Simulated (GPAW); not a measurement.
# Calculated records

## Ti K ELNES/XANES of Ti on a Si site (antisite) in TiSi2 from DFT

The cell holds 24 atoms: 9 Ti and 15 Si. Cell: a = 7.130 Å, b = 7.843 Å, c = 7.909 Å, α = 90.2°, β = 116.8°, γ = 63.0°. It derives from TiSi2. Ti on a Si site (antisite), neutral, in a 24-site supercell of TiSi2, atoms relaxed.

| Item | Value |
| --- | --- |
| method | X-ray absorption from dipole matrix elements to empty bands, plane-wave PAW PBE (and 2 further levels or steps) |
| program | GPAW 26.7.0 |
| settings of one run | absorber element Ti, edge K, core hole XCH, cutoff 400 eV, 3×2×2 k-mesh, smearing width 0.1 eV, charge keyword -1 e, hole distance 7.13 Å, k mesh spectrum 4×3×3, empty bands 205, core width tabulated 0.94 eV |
| cost | 7 runs, 31 min in all on 4 MPI ranks of Arm Neoverse V2, shared host (the runs of this entry) |
| notes | The strongest dipole feature below the main edge lies at 1.7 eV (height 0.80); the site lacks an inversion centre, which allows local p–d mixing besides the mixing with the neighbours’ empty states; the run doesn’t separate the two. The mesh is coarse (0.31 Å⁻¹ between points), so small maxima may be mesh ripples. |
| absorber and edge | Ti K, atom 9 of the ground-state input (counted from 1) |
| surroundings | 4 Si at 2.54 Å, 4 Ti at 2.73 to 2.75 Å and 4 Si at 3.00 to 3.08 Å (distorted cuboctahedral; the defect atom itself) |
| highest intensity below 24 eV | 12.6 eV above the zero, height 1.36 |
| photon energy of the zero, with the added terms | 4960.1 eV (raw 4982.9 eV; uncertain by a few eV) |

The Ti K edge of atom 9, with 4 Si at 2.54 Å, 4 Ti at 2.73 to 2.75 Å and 4 Si at 3.00 to 3.08 Å (distorted cuboctahedral; the defect atom itself), has its highest intensity of the first 24 eV at 12.6 eV above the zero, near 4973 eV in photon energy (uncertain by a few eV), 1.4 times the mean level of the first 20 eV (Gaussian full width 0.94 eV up to 4 eV, rising linearly to 3.5 eV at 25 eV). The Si K spectra of the 2 sites differ in shape by up to 8 % r.m.s. after the best shift, and their zeros spread over 0.32 eV.

[Hosts, paths, dates, database ids (printed as entryN), source tags and the programs' standing remarks are cut or masked in the printed files.]

[Lists of maxima count a maximum above −3 eV only where it reaches 4 % of the highest in the window and stands out from its surroundings by 2 % of it (1.5 % where it reaches 55 %); shoulders and weaker maxima are passed over, and of the rest the first, up to two pre-edge ones and the few strongest are named.]
